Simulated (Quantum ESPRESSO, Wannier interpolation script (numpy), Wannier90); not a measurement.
# TiAu: anisotropy of the anomalous Hall effect, part 2 of 2

The moments of TiAu are set along different axes. Does the Hall vector follow them, and does its size change?

Quantum ESPRESSO and Wannier90; PBE, plane waves, spinors with spin–orbit coupling; Wannier interpolation.

So far. Step 2 (SCF on spinors, Quantum ESPRESSO): The run ends ferromagnetic, in the typed pattern. Step 7 (The state with spin–orbit coupling, Quantum ESPRESSO): The run ends ferromagnetic, in the typed pattern.

### Step 8. Subspace and localisation

Level of this step: PBE plane-wave DFT on spinors with spin-orbit coupling, PseudoDojo norm-conserving fully relativistic potentials; Wannier functions (Wannier90).

Wannier90 is run for this member, with up to 200 localisation steps.

w.win reads:

```
num_wann = 36
num_bands = 74
exclude_bands = 1-16
dis_win_max = 55.67
dis_froz_max = 20.43
dis_num_iter = 200
dis_conv_tol = 1e-7
dis_mix_ratio = 0.8
num_iter = 200
conv_tol = 1e-6
conv_window = 4
num_print_cycles = 50
guiding_centres = true
spinors = true
spn_formatted = true
write_u_matrices = true
begin projections
f=0.500000,0.500000,0.500000:s;p;d
f=0.000000,0.000000,0.000000:s;p;d
end projections
begin unit_cell_cart
ang
 3.25400000 0.00000000 0.00000000
 0.00000000 3.25400000 0.00000000
 0.00000000 0.00000000 3.25400000
end unit_cell_cart
begin atoms_frac
Ti 0.50000000 0.50000000 0.50000000
Au 0.00000000 0.00000000 0.00000000
end atoms_frac
mp_grid = 4 4 4
begin kpoints
 0.0000000000 0.0000000000 0.0000000000
 0.0000000000 0.0000000000 0.2500000000
 0.0000000000 0.0000000000 0.5000000000
 ... (the rest of the uniform mesh)
end kpoints
```

Launch:

```sh
> OMP_NUM_THREADS=1 mpirun -n 4 wannier90.x w > wannier90.out
```

The log of the run:

```text
[excerpt: banners, tables of k-points and intermediate centres left out]
                                    SYSTEM
                                    ------
                              Lattice Vectors (Ang)
                    a_1     3.254000   0.000000   0.000000
                    a_2     0.000000   3.254000   0.000000
                    a_3     0.000000   0.000000   3.254000
                   Unit Cell Volume:      34.45503  (Ang^3)
                        Reciprocal-Space Vectors (Ang^-1)
                    b_1     1.930911   0.000000   0.000000
[...]
 All done: wannier90 exiting
```

Numbers from this step:

```yaml
gauge_invariant_spread: 27.68 Å²
diagonal_spread: 0.001649 Å²
off_diagonal_spread: 5.757 Å²
total_spread: 33.44 Å²
```

### Step 9. Berry-phase sums

The same sums are made on Wannier90's model.

berry.in reads:

```
seed = w
model = wannier90
reduce_mesh = true
fermi_energy = 17.42842
temperature = 300
threads = 4
electrons = 15
moments = 0.475 0.475 0.475  0.059 0.059 0.059
meshes = 32 32 32  64 64 64  96 96 96
outer_window = 8.42 55.67
frozen_window = 8.42 20.43
broadening = 0.2
plane = -0.5 -0.5 -0.0  1 0 0  0 1 0
plane_points = 61
node_window = 0.2
node_mesh = 14
```

Launch:

```sh
> python berry.py berry.in
```

The log of the run:

```text
Wannier interpolation of Berry-phase quantities

 bands 74, functions 36, k-points 64 (4 4 4), neighbours 6
 states in the outer window: 66 to 73; frozen: 20 to 24
 subspace: Omega_I = 27.6815 A^2 [...]; least singular value of the projections 1.55e-01; [...]; share on the trial orbitals 0.9924
 total spread 33.4396 A^2
   n      centre (A)                     spread (A^2)
   1    1.6271    0.8715    1.6272     1.0645
   2    1.6275    0.8664    1.6267     1.0683
   3    1.6274    1.6273    2.3824     1.0645
   4    1.6274    1.6272    0.8662     1.0684
   5    0.8715    1.6267    1.6273     1.0645
   6    0.8664    1.6266    1.6265     1.0684
[...]
sums are averaged over 12 operations of the point group (6 with time reversal)
 Fermi level of the model for 15 electrons at 300 K: 17.4039 eV (-24 meV from the typed one)
 model ready after 12 s

 anomalous Hall conductivity at the Fermi level (S/cm)
   mesh            T = 0: yz          zx          xy    |  T: yz          zx          xy       seconds   points summed
   32   32   32       -412.6      -412.6      -412.6  |      -380.6      -380.6      -380.6      20.2     32768
   64   64   64       -414.6      -414.6      -414.6  |      -390.2      -390.2      -390.2      17.0     26688
   96   96   96       -403.3      -403.3      -403.3  |      -390.8      -390.8      -390.8      52.3     84032
 mesh 32 32 32: spin Hall z:xy x:yz y:zx     457.5     457.5     457.5; orbital    2861.0    2861.0    2861.0; Nernst  -0.741  -0.741  -0.741
 mesh 64 64 64: spin Hall z:xy x:yz y:zx     464.2     464.2     464.2; orbital    2867.1    2867.1    2867.1; Nernst  -0.934  -0.934  -0.934
 mesh 96 96 96: spin Hall z:xy x:yz y:zx     464.0     464.0     464.0; orbital    2864.6    2864.6    2864.6; Nernst  -0.905  -0.905  -0.905
 largest part removed by the averaging on the shifted mesh 32 32 32 (noise of model and mesh): ahc 9, shc 28, ohc 24

 at the Fermi level, T = 300 K: states below 15.000, density of states 1.578 /eV a cell
 anomalous Nernst conductivity yz zx xy (A/(m K)):    -0.905    -0.905    -0.905
 plasma energies xx yy zz (eV):    3.911    3.911    3.911
 spin moment of the model (muB):    0.614    0.614    0.614
 orbital moment about the atoms (muB):   0.0309   0.0309   0.0309
 spin Hall conductivity ((hbar/e) S/cm); rows current, columns field
   x         0.0       20.0      -20.0
            19.3       73.5      464.0
           -19.3     -464.0      -73.5
   y       -73.5      -19.3     -464.0
           -20.0        0.0       20.0
           464.0       19.3       73.5
   z        73.5      464.0       19.3
          -464.0      -73.5      -19.3
            20.0      -20.0        0.0
 orbital (atom-centred) Hall conductivity ((hbar/e) S/cm); rows current, columns field
   x         0.0       18.8      -18.8
           -10.1      -23.6     2864.6
            10.1    -2864.6       23.6
   y        23.6       10.1    -2864.6
           -18.8        0.0       18.8
          2864.6      -10.1      -23.6
   z       -23.6     2864.6      -10.1
         -2864.6       23.6       10.1
            18.8      -18.8        0.0
[...]
curvature map on 61 x 61 points: largest |Omega| x y z (A^2)       57.2       57.2      100.4

 touching points of neighbouring bands within 0.2 eV: 30 found (6 s; the search isn't exhaustive)
    k (fractional)              lower band  E-EF (eV)  Chern number
   0.0054  -0.0053   0.0054       13      -0.127 line or unresolved
  -0.0640   0.0786  -0.4208       16       0.141 line or unresolved
   0.0772  -0.4099  -0.0680       16       0.161 line or unresolved
  -0.4216  -0.0659   0.0763       16       0.139 line or unresolved
   0.0656   0.4223  -0.0764       16       0.138 line or unresolved
  -0.0786   0.0640   0.4207       16       0.141 line or unresolved
   0.2286   0.2286   0.2284       13      -0.155 line or unresolved
   0.4096  -0.0773   0.0680       16       0.162 line or unresolved
   0.0054   0.0054  -0.0054       13      -0.127 line or unresolved
   0.2292  -0.2318   0.2275       13      -0.152 line or unresolved
  -0.2320   0.2276   0.2292       13      -0.152 line or unresolved
   0.2276   0.2292  -0.2324       13      -0.152 line or unresolved
  -0.2396  -0.3518  -0.2274       14      -0.178 line or unresolved
  -0.2282  -0.2388  -0.3518       14      -0.178 line or unresolved
  -0.3519  -0.2284  -0.2395       14      -0.179 line or unresolved
  -0.2292  -0.2276   0.2325       13      -0.152 line or unresolved
   0.2426  -0.2291  -0.2273       13      -0.154 line or unresolved
  -0.2274   0.2424  -0.2291       13      -0.154 line or unresolved
  -0.0312  -0.1128   0.4321       16       0.175 line or unresolved
  -0.1133   0.4550  -0.0295       16       0.155 line or unresolved
  -0.0054   0.0054   0.0054       13      -0.127 line or unresolved
  -0.0052  -0.0052   0.0052       13      -0.127 line or unresolved
  -0.0054   0.0053  -0.0054       13      -0.127 line or unresolved
   0.0053  -0.0053  -0.0053       13      -0.127 line or unresolved
  -0.4997  -0.2006  -0.2004       15      -0.131 line or unresolved
  -0.2009  -0.2001  -0.4997       15      -0.131 line or unresolved
  -0.2003  -0.4997  -0.2007       15      -0.131 line or unresolved
   0.2001   0.2009   0.4997       15      -0.131 line or unresolved
   0.4997   0.2003   0.2007       15      -0.131 line or unresolved
   0.2006   0.4997   0.2004       15      -0.131 line or unresolved

 done after 111 s
```

It took 1.9 min on 4 threads; peak memory 0.37 GiB.

The model could not be held against a path, so its sums are not taken as properties.

Read from the output:

```
least singular value of the projections : 0.1550
```

### Step 10. Summary of results

```yaml
comparison: none obtained
```

In words: Fewer than two runs gave values that stand (spin along (0.00, 0.00, 1.00): the model could not be checked on a path and spin along (0.58, 0.58, 0.58): the model could not be checked on a path), so the series gives no comparison.

[Logs and program files are shortened in this print: banners, set-up blocks, solver, clock and traceback lines can be left out without a mark of their own.]

[Logs are printed without paths, hosts, clocks, repeated set-up lines and the standing remarks that a program may print on its own settings, such as how far it seeks lower states.]

[Hosts, paths, dates, database ids (printed as entryN), source tags and the programs' standing remarks are cut or masked in the printed files.]

[Where a cell is said to come from a database of computed structures, the database is the Materials Project.]

[Lattice constants of own cells that a recipe calls measured were typed without a cited source.]

[This study's Quantum ESPRESSO runs used version 7.5.]
